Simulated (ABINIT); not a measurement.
# A GW run on VBiO4 (Clinobisvanite) in ABINIT, with inputs changed, part 2 of 2

A base run on VBiO4 (Clinobisvanite), then changed inputs.

ABINIT 10.8.3; LDA and many-body steps on it, plane waves. Known limits of the many-body steps: not at the basis limit; exchange with frozen shells missing; no spin polarisation; d states lean on the start; no spin-orbit coupling; coarse k mesh.

So far. Step 3 (Base): The gap on the mesh goes from 2.34 eV to 3.82 eV, a correction of +1.48 eV. Step 5 (Broadening of the poles): Against G0W0 in ABINIT (2×2×2 mesh, 94 bands, screening to 76.2 eV, Godby-Needs plasmon pole), the gap moves by +0.001 eV.

### 6. Smaller part of the screening matrix

Level of this step: G0W0 on LDA, plane waves, norm-conserving pseudopotentials (ABINIT).

run.abi

```
acell 3*1.0 Angstrom
rprim 
  3.623583094700 -5.848600000000 0.000000000000
  3.623583094700 5.848600000000 0.000000000000
  -3.550011012700 0.000000000000 3.647394391800
ntypat 3
znucl 23 83 8
natom 12
typat 1 1 2 2 3 3 3 3 3 3 3 3
xred 
  0.870000000000 0.130000000000 0.750000000000
  0.130000000000 0.870000000000 0.250000000000
  0.366500000000 0.633500000000 0.750000000000
  0.633500000000 0.366500000000 0.250000000000
  0.938300000000 0.354700000000 0.638800000000
  0.645300000000 0.061700000000 0.861200000000
  0.061700000000 0.645300000000 0.361200000000
  0.354700000000 0.938300000000 0.138800000000
  0.811300000000 0.709900000000 0.879600000000
  0.290100000000 0.188700000000 0.620400000000
  0.188700000000 0.290100000000 0.120400000000
  0.709900000000 0.811300000000 0.379600000000
pp_dirpath "pseudos"
pseudos "V.upf, Bi.upf, O.upf"
ecut 38
ngkpt 2 2 2
nshiftk 1
shiftk 0 0 0
kptopt 1
chksymbreak 0
istwfk *1
occopt 1
irdwfk 1
optdriver 4
nband 94
gwcalctyp 0
ecutsigx 38
symsigma 1
nkptgw 3
kptgw 
  0.5000000000 0.0000000000 0.0000000000
  0.5000000000 0.0000000000 0.5000000000
  0.0000000000 0.0000000000 0.0000000000
bdgw 
  51 54
  51 54
  51 54
ecuteps 1.4
irdscr 1
ppmodel 1
indata_prefix "in"
outdata_prefix "out"
tmpdata_prefix "tmp"
fftgw 31
```

Command:

```console
$ OMP_NUM_THREADS=1 mpirun -n 8 abinit run.abi > log
```

What it wrote:

```text
.Version 10.8.3 of ABINIT. v10.8.2 released Aug 2026.

 Symmetries : space group C2/c (# 15); Bravais mC (1-face-center monocl.)
[... echo of the input left out ...]
== DATASET  1 ==================================================================
-   mpi_nproc: 8, omp_nthreads: 1 (-1 if OMP is not activated)

--- !DatasetInfo
iteration_state: {dtset: 1, }
dimensions: {natom: 12, nkpt: 6, mband: 94, nsppol: 1, nspinor: 1, nspden: 1, mpw: 11686, }
cutoff_energies: {ecut:  38.0, pawecutdg:  -1.0, }
electrons: {nelect:   1.04000000E+02, charge:   0.00000000E+00, occopt:   1.00000000E+00, tsmear:   1.00000000E-02, }

 SIGMA: Calculation of the GW corrections

 Based on a program developped by R.W. Godby, V. Olevano, G. Onida, and L. Reining.
 Incorporated in ABINIT by V. Olevano, G.-M. Rignanese, and M. Torrent.
.Using double precision arithmetic ; gwpc =  8

[... cell and pseudopotentials left out ...]
--------------------------------------------------------------------------------

 ==== K-mesh for the wavefunctions ====
 Number of points in the irreducible wedge :     6
[... list of points left out ...]
 Together with  4 symmetry operations and time-reversal symmetry
 yields     8 points in the full Brillouin Zone.

 ==== Q-mesh for screening function ====
 Number of points in the irreducible wedge :     6
[... list of points left out ...]
 Together with  4 symmetry operations and time-reversal symmetry
 yields     8 points in the full Brillouin Zone.

 vcoul_init : cutoff-mode = AUXILIARY_FUNCTION
 q-points for optical limit:   1
     1)      0.000010    0.000020    0.000030
 setmesh: FFT mesh size selected  =    50x   50x   40
          total number of points  =       100000

 Number of electrons calculated from density =  104.0000; Expected =  104.0000
[...]
number of plane-waves for wavefunctions         11655
 number of bands                                    94
 number of q-points in IBZ                           6
 number of frequencies                               2
 number of real frequencies                          1
 number of imag frequencies                          1

 matrix elements of self-energy operator (all in [eV])

 Perturbative Calculation

--- !SelfEnergy_ee
iteration_state: {dtset: 1, }
kpoint     : [   0.500,    0.000,    0.000, ]
spin       : 1
KS_gap     :    2.381
QP_gap     :    4.615
Delta_QP_KS:    2.234
data: !SigmaeeData |
     Band     E0 <VxcDFT>   SigX SigC(E0)      Z dSigC/dE  Sig(E)    E-E0       E
       51   3.487 -19.792 -23.405   3.839   0.796  -0.256 -19.612   0.180   3.668
       52   3.862 -19.466 -22.624   3.486   0.804  -0.244 -19.202   0.264   4.126
       53   6.243 -20.511 -13.798  -3.567   0.794  -0.260 -18.014   2.498   8.741
[...]
--- !SelfEnergy_ee
iteration_state: {dtset: 1, }
kpoint     : [   0.500,    0.000,    0.500, ]
spin       : 1
KS_gap     :    2.460
QP_gap     :    4.670
Delta_QP_KS:    2.210
data: !SigmaeeData |
     Band     E0 <VxcDFT>   SigX SigC(E0)      Z dSigC/dE  Sig(E)    E-E0       E
[...]
--- !SelfEnergy_ee
iteration_state: {dtset: 1, }
kpoint     : [   0.000,    0.000,    0.000, ]
spin       : 1
KS_gap     :    2.963
QP_gap     :    5.388
Delta_QP_KS:    2.425
data: !SigmaeeData |
     Band     E0 <VxcDFT>   SigX SigC(E0)      Z dSigC/dE  Sig(E)    E-E0       E
[...]
53   6.456 -20.729 -14.109  -3.456   0.795  -0.258 -18.215   2.514   8.970
       54   6.898 -21.454 -14.654  -3.579   0.791  -0.265 -18.908   2.546   9.445

== END DATASET(S) ==============================================================
================================================================================

 -outvars: echo values of variables after computation  --------
           etotal      0.0000000000E+00
            nband          94
             nkpt           6
          spgroup          15
 [... the other variables as echoed above ...]

 Calculation completed.
```

Elapsed: 8.3 s, on 8 MPI ranks of Intel Xeon 6975P-C (Granite Rapids), shared host; peak memory 2.4 GiB; 65 s of CPU time.

Numbers from this step:

* G0W0 gap on the points computed: 4.600 eV
* starting gap on the mesh: 2.336 eV
* k of the valence top: 0.5, 0, 0
* k of the conduction bottom: 0.5, 0, 0.5
* Z at the valence top: 0.804
* Z at the conduction bottom: 0.793
* least direct G0W0 gap on the computed points: 4.615 eV

### 7. Fewer bands in the self-energy

Edit run.abi of step 6 so:

```diff
@@ -34,3 +34,3 @@
 optdriver 4
-nband 94
+nband 62
 gwcalctyp 0
@@ -47,3 +47,3 @@
   51 54
-ecuteps 1.4
+ecuteps 2.8
 irdscr 1
```

What it wrote:

```text
.Version 10.8.3 of ABINIT. v10.8.2 released Aug 2026.

 Symmetries : space group C2/c (# 15); Bravais mC (1-face-center monocl.)
[... echo of the input left out ...]
== DATASET  1 ==================================================================
-   mpi_nproc: 8, omp_nthreads: 1 (-1 if OMP is not activated)

--- !DatasetInfo
iteration_state: {dtset: 1, }
dimensions: {natom: 12, nkpt: 6, mband: 62, nsppol: 1, nspinor: 1, nspden: 1, mpw: 11686, }
cutoff_energies: {ecut:  38.0, pawecutdg:  -1.0, }
electrons: {nelect:   1.04000000E+02, charge:   0.00000000E+00, occopt:   1.00000000E+00, tsmear:   1.00000000E-02, }

 SIGMA: Calculation of the GW corrections

 Based on a program developped by R.W. Godby, V. Olevano, G. Onida, and L. Reining.
 Incorporated in ABINIT by V. Olevano, G.-M. Rignanese, and M. Torrent.
.Using double precision arithmetic ; gwpc =  8

[... cell and pseudopotentials left out ...]
--------------------------------------------------------------------------------

 ==== K-mesh for the wavefunctions ====
 Number of points in the irreducible wedge :     6
[... list of points left out ...]
 Together with  4 symmetry operations and time-reversal symmetry
 yields     8 points in the full Brillouin Zone.

 ==== Q-mesh for screening function ====
 Number of points in the irreducible wedge :     6
[... list of points left out ...]
 Together with  4 symmetry operations and time-reversal symmetry
 yields     8 points in the full Brillouin Zone.

 vcoul_init : cutoff-mode = AUXILIARY_FUNCTION
 q-points for optical limit:   1
     1)      0.000010    0.000020    0.000030
 setmesh: FFT mesh size selected  =    50x   50x   40
          total number of points  =       100000

 Number of electrons calculated from density =  104.0000; Expected =  104.0000
[...]
number of plane-waves for wavefunctions         11655
 number of bands                                    94
 number of q-points in IBZ                           6
 number of frequencies                               2
 number of real frequencies                          1
 number of imag frequencies                          1

 matrix elements of self-energy operator (all in [eV])

 Perturbative Calculation

--- !SelfEnergy_ee
iteration_state: {dtset: 1, }
kpoint     : [   0.500,    0.000,    0.000, ]
spin       : 1
KS_gap     :    2.381
QP_gap     :    3.666
Delta_QP_KS:    1.285
data: !SigmaeeData |
     Band     E0 <VxcDFT>   SigX SigC(E0)      Z dSigC/dE  Sig(E)    E-E0       E
       51   3.487 -19.792 -23.405   5.219   0.776  -0.288 -18.545   1.247   4.735
       52   3.862 -19.466 -22.624   4.964   0.789  -0.267 -18.040   1.426   5.287
       53   6.243 -20.511 -13.798  -3.245   0.782  -0.280 -17.801   2.710   8.953
[...]
--- !SelfEnergy_ee
iteration_state: {dtset: 1, }
kpoint     : [   0.500,    0.000,    0.500, ]
spin       : 1
KS_gap     :    2.460
QP_gap     :    3.730
Delta_QP_KS:    1.270
data: !SigmaeeData |
     Band     E0 <VxcDFT>   SigX SigC(E0)      Z dSigC/dE  Sig(E)    E-E0       E
[...]
--- !SelfEnergy_ee
iteration_state: {dtset: 1, }
kpoint     : [   0.000,    0.000,    0.000, ]
spin       : 1
KS_gap     :    2.963
QP_gap     :    4.434
Delta_QP_KS:    1.472
data: !SigmaeeData |
     Band     E0 <VxcDFT>   SigX SigC(E0)      Z dSigC/dE  Sig(E)    E-E0       E
[...]
53   6.456 -20.729 -14.109  -3.151   0.780  -0.281 -18.021   2.707   9.163
       54   6.898 -21.454 -14.654  -2.984   0.782  -0.280 -18.472   2.982   9.881

== END DATASET(S) ==============================================================
================================================================================

 -outvars: echo values of variables after computation  --------
           etotal      0.0000000000E+00
            nband          62
             nkpt           6
          spgroup          15
 [... the other variables as echoed above ...]

 Calculation completed.
```

Elapsed: 10 s, on 8 MPI ranks; peak memory 2.5 GiB; 78 s of CPU time.

This step gave:

```yaml
g0w0_gap_on_the_points_computed: 3.633 eV
starting_gap_on_the_mesh: 2.336 eV
k_of_the_valence_top: 0.5, 0, 0
k_of_the_conduction_bottom: 0.5, 0, 0.5
z_at_the_valence_top: 0.789
z_at_the_conduction_bottom: 0.781
least_direct_g0w0_gap_on_the_computed_points: 3.666 eV
```

### 8. Another k mesh than the file's

Edit run.abi of step 7 so:

```diff
@@ -25,3 +25,3 @@
 ecut 38
-ngkpt 2 2 2
+ngkpt 3 3 3
 nshiftk 1
@@ -34,3 +34,3 @@
 optdriver 4
-nband 62
+nband 94
 gwcalctyp 0
```

What it wrote:

```text
.Version 10.8.3 of ABINIT. v10.8.2 released Aug 2026.

 Symmetries : space group C2/c (# 15); Bravais mC (1-face-center monocl.)
================================================================================
 Values of the parameters that define the memory need of the present run
     intxc =       0    ionmov =       0      iscf =       7    lmnmax =       6
     lnmax =       6     mgfft =      75  mpssoang =       3    mqgrid =    3001
     natom =      12  nloc_mem =       1    nspden =       1   nspinor =       1
    nsppol =       1      nsym =       4    n1xccc =    2501    ntypat =       3
    occopt =       1   xclevel =       1
-    mband =          94        mffmem =           1         mkmem =           2
       mpw =       11717          nfft =      303750          nkpt =          10
================================================================================
  Rough estimation (10% accuracy) of disk space for files :
================================================================================

--------------------------------------------------------------------------------
------------- Echo of variables that govern the present computation ------------
--------------------------------------------------------------------------------
 -outvars: echo values of preprocessed input variables --------
            acell      1.8897261259E+00  1.8897261259E+00  1.8897261259E+00 Bohr

             bdgw          51      54      51      54      51      54
      chksymbreak           0
             ecut      3.80000000E+01 Hartree
          ecuteps      2.80000000E+00 Hartree
         ecutsigx      3.80000000E+01 Hartree
          ecutwfn      3.80000000E+01 Hartree
-          fftalg         312
            fftgw          31
           irdscr           1
[...]
Unit cell volume ucvol=  1.0432766E+03 bohr^3
 Angles (23,13,12)=  1.11551715E+02  1.11551715E+02  1.16438255E+02 degrees

--- Pseudopotential description ------------------------------------------------
- V Generated using ONCVPSP code by D. R. Hamann
- 23.00000  13.00000  180309                  znucl, zion, pspdat
12 -1012 2 -1 1518                            pspcod,pspxc,lmax,lloc,mmax
     nproj     2     2     2
  pspatm : epsatm=   13.97969020
         --- l  ekb(1:nproj) -->
[...]
pspatm: atomic psp has been read  and splines computed

- Bi Generated using ONCVPSP code by D. R. Hamann
- 83.00000  15.00000  180309                  znucl, zion, pspdat
12 -1012 2 -1 1454                            pspcod,pspxc,lmax,lloc,mmax
     nproj     2     2     2
  pspatm : epsatm=   42.70767148
         --- l  ekb(1:nproj) -->
[...]
pspatm: atomic psp has been read  and splines computed

- O Generated using ONCVPSP code by D. R. Hamann
-  8.00000   6.00000  201201                  znucl, zion, pspdat
12 -1012 2 -1 926                             pspcod,pspxc,lmax,lloc,mmax
     nproj     2     2     1
  pspatm : epsatm=    6.27558587
         --- l  ekb(1:nproj) -->
             0    6.026028    0.816167
             1   -4.798959   -1.172522
             2   -1.033686
 pspatm: atomic psp has been read  and splines computed

   1.70122587E+04                                ecore*ucvol(ha*bohr**3)
--------------------------------------------------------------------------------

--- !ERROR
message: |
    Cannot continue, basic dimensions/parameters reported in the header do not agree with input file.
    Check consistency between the content of the WFK external file and the input file.

--- !ERROR
message: |
    Cannot continue, basic dimensions/parameters reported in the header do not agree with input file.
    Check consistency between the content of the WFK external file and the input file.

--- from the log ---
Cannot continue, basic dimensions/parameters reported in the header do not agree with input file.
    Check consistency between the content of the WFK external file and the input file.
```

It took 3.1 s on 8 MPI ranks; peak memory 0.4 GiB.

The run stopped with an error after 3.1 s.

The program's words: Cannot continue, basic dimensions/parameters reported in the header do not agree with input file. Check consistency between the content of the WFK external file and the input file.

The fault put into this input: another k mesh than the file's.

### 9. Exchange cutoff of one hartree

Edit run.abi of step 8 so:

```diff
@@ -25,3 +25,3 @@
 ecut 38
-ngkpt 3 3 3
+ngkpt 2 2 2
 nshiftk 1
@@ -36,3 +36,3 @@
 gwcalctyp 0
-ecutsigx 38
+ecutsigx 1
 symsigma 1
```

What it wrote:

```text
.Version 10.8.3 of ABINIT. v10.8.2 released Aug 2026.

 Symmetries : space group C2/c (# 15); Bravais mC (1-face-center monocl.)
[... echo of the input left out ...]
== DATASET  1 ==================================================================
-   mpi_nproc: 8, omp_nthreads: 1 (-1 if OMP is not activated)

--- !DatasetInfo
iteration_state: {dtset: 1, }
dimensions: {natom: 12, nkpt: 6, mband: 94, nsppol: 1, nspinor: 1, nspden: 1, mpw: 11686, }
cutoff_energies: {ecut:  38.0, pawecutdg:  -1.0, }
electrons: {nelect:   1.04000000E+02, charge:   0.00000000E+00, occopt:   1.00000000E+00, tsmear:   1.00000000E-02, }

 SIGMA: Calculation of the GW corrections

 Based on a program developped by R.W. Godby, V. Olevano, G. Onida, and L. Reining.
 Incorporated in ABINIT by V. Olevano, G.-M. Rignanese, and M. Torrent.
.Using double precision arithmetic ; gwpc =  8

[... cell and pseudopotentials left out ...]
--------------------------------------------------------------------------------

 ==== K-mesh for the wavefunctions ====
 Number of points in the irreducible wedge :     6
[... list of points left out ...]
 Together with  4 symmetry operations and time-reversal symmetry
 yields     8 points in the full Brillouin Zone.

 ==== Q-mesh for screening function ====
 Number of points in the irreducible wedge :     6
[... list of points left out ...]
 Together with  4 symmetry operations and time-reversal symmetry
 yields     8 points in the full Brillouin Zone.

 vcoul_init : cutoff-mode = AUXILIARY_FUNCTION
 q-points for optical limit:   1
     1)      0.000010    0.000020    0.000030
 setmesh: FFT mesh size selected  =    50x   50x   40
          total number of points  =       100000

 Number of electrons calculated from density =  104.0000; Expected =  104.0000
[...]
number of plane-waves for wavefunctions         11655
 number of bands                                    94
 number of q-points in IBZ                           6
 number of frequencies                               2
 number of real frequencies                          1
 number of imag frequencies                          1

 matrix elements of self-energy operator (all in [eV])

 Perturbative Calculation

--- !SelfEnergy_ee
iteration_state: {dtset: 1, }
kpoint     : [   0.500,    0.000,    0.000, ]
spin       : 1
KS_gap     :    2.381
QP_gap     :    5.057
Delta_QP_KS:    2.676
data: !SigmaeeData |
     Band     E0 <VxcDFT>   SigX SigC(E0)      Z dSigC/dE  Sig(E)    E-E0       E
       51   3.487 -19.792 -13.438   3.365   0.822  -0.217 -11.807   7.985  11.472
       52   3.862 -19.466 -12.936   3.071   0.827  -0.208 -11.522   7.945  11.806
       53   6.243 -20.511  -4.292  -3.228   0.817  -0.223  -9.891  10.621  16.863
[...]
--- !SelfEnergy_ee
iteration_state: {dtset: 1, }
kpoint     : [   0.500,    0.000,    0.500, ]
spin       : 1
KS_gap     :    2.460
QP_gap     :    5.283
Delta_QP_KS:    2.823
data: !SigmaeeData |
     Band     E0 <VxcDFT>   SigX SigC(E0)      Z dSigC/dE  Sig(E)    E-E0       E
[...]
--- !SelfEnergy_ee
iteration_state: {dtset: 1, }
kpoint     : [   0.000,    0.000,    0.000, ]
spin       : 1
KS_gap     :    2.963
QP_gap     :    5.684
Delta_QP_KS:    2.722
data: !SigmaeeData |
     Band     E0 <VxcDFT>   SigX SigC(E0)      Z dSigC/dE  Sig(E)    E-E0       E
[...]
53   6.456 -20.729  -4.459  -3.155   0.819  -0.222  -9.993  10.736  17.192
       54   6.898 -21.454  -4.409  -3.258   0.816  -0.225 -10.203  11.251  18.149

== END DATASET(S) ==============================================================
================================================================================

 -outvars: echo values of variables after computation  --------
           etotal      0.0000000000E+00
            nband          94
             nkpt           6
          spgroup          15
 [... the other variables as echoed above ...]

 Calculation completed.
```

It took 8.3 s on 8 MPI ranks; peak memory 2.4 GiB; 65 s of CPU time.

The run ended normally, though the input holds a fault or crude settings.

The fault put into this input: exchange cutoff of one hartree. It printed a gap of 5.03 eV, an artefact of the input.

### 10. The runs together

Times are wall times on 8 MPI ranks of Intel Xeon 6975P-C (Granite Rapids), shared host, good to a factor of about two. A run's time includes the screening step that it read.

| run | mesh | bands | screening cutoff (eV) | DFT gap (eV) | gap on the mesh (eV) | direct (eV) | ε∞ used | time |
| --- | --- | --- | --- | --- | --- | --- | --- | --- |
| base | 2×2×2 | 94 | 76.2 | 2.336 | 3.819 | 3.864 | 7.64 | 91 s |
| scissors in G | 2×2×2 | 94 | 76.2 | 2.336 | 3.978 | 4.020 | 7.64 | 89 s |
| broadening of the poles | 2×2×2 | 94 | 76.2 | 2.336 | 3.820 | 3.864 | 7.64 | 90 s |
| smaller part of the screening matrix | 2×2×2 | 94 | 38.1 | 2.336 | 4.600 | 4.615 | 7.64 | 88 s |
| fewer bands in the self-energy | 2×2×2 | 62 | 76.2 | 2.336 | 3.633 | 3.666 | 7.64 | 90 s |

### 11. Outcome

* base: 3.819 eV
* scissors in G: 3.978 eV
* broadening of the poles: 3.820 eV
* smaller part of the screening matrix: 4.600 eV
* fewer bands in the self-energy: 3.633 eV
* known limits: not at the basis limit; exchange with frozen shells missing; no spin polarisation; d states lean on the start; no spin-orbit coupling; coarse k mesh

In words: Scissors in G: +0.159 eV against base (keys changed: mbpt_sciss). Broadening of the poles: no change against base (keys changed: zcut). Smaller part of the screening matrix: +0.781 eV against base (keys changed: ecuteps). Fewer bands in the self-energy: −0.186 eV against base (keys changed: nband). Bands and cutoff are finite, so the gap is not at the basis limit. The miss can reach some tenths of an eV and take either sign; the mesh is an error of its own. In the G0W0 runs levels were corrected at 3 k points alone, so a gap called «on the mesh» is the least over those, and an edge elsewhere would be missed. The 2×2×2 mesh is coarse for this cell, which bears on the long-range parts of exchange and screening. Where an edge is built on 6p states of lead, bismuth or thallium, scalar-relativistic gaps usually stand too wide, by a few tenths to over one eV. The norm-conserving file of at least one element keeps a d shell over frozen s and p shells of the same row. Exchange with those shells is missing from the self-energy, an error of 0.3 to 0.9 eV in cases checked, whose sign depends on which edge lies on those atoms. The runs have no spin polarisation. For a closed low-spin shell that is the natural state; where a d or f shell is open it is a constraint, and the gap is then not the crystal's own. With d states at the gap, one-shot GW leans hard on its start. The many-body steps are scalar-relativistic: spin-orbit coupling is not in them.

[Paths, hosts, dates, memory and timing lines, banners, echoed tables and standing remarks are left out of the program output.]

[Logs are printed without paths, hosts, clocks, repeated set-up lines and the standing remarks that a program may print on its own settings, such as how far it seeks lower states.]

[Runs of the session that timed out or met a known fault of the program may be left out.]

[Hosts, paths, dates, database ids (printed as entryN), source tags and the programs' standing remarks are cut or masked in the printed files.]

[G0W0 gaps are taken among the corrected bands and points alone; a level outside them can change the order at an edge.]

[Where the unnamed code stands beside ABINIT at settings called matched, ABINIT's density can come from a denser mesh and the files from another edition; pairs whose starting gaps differed by over 0.03 eV were left out, so agreement reads better than it is.]
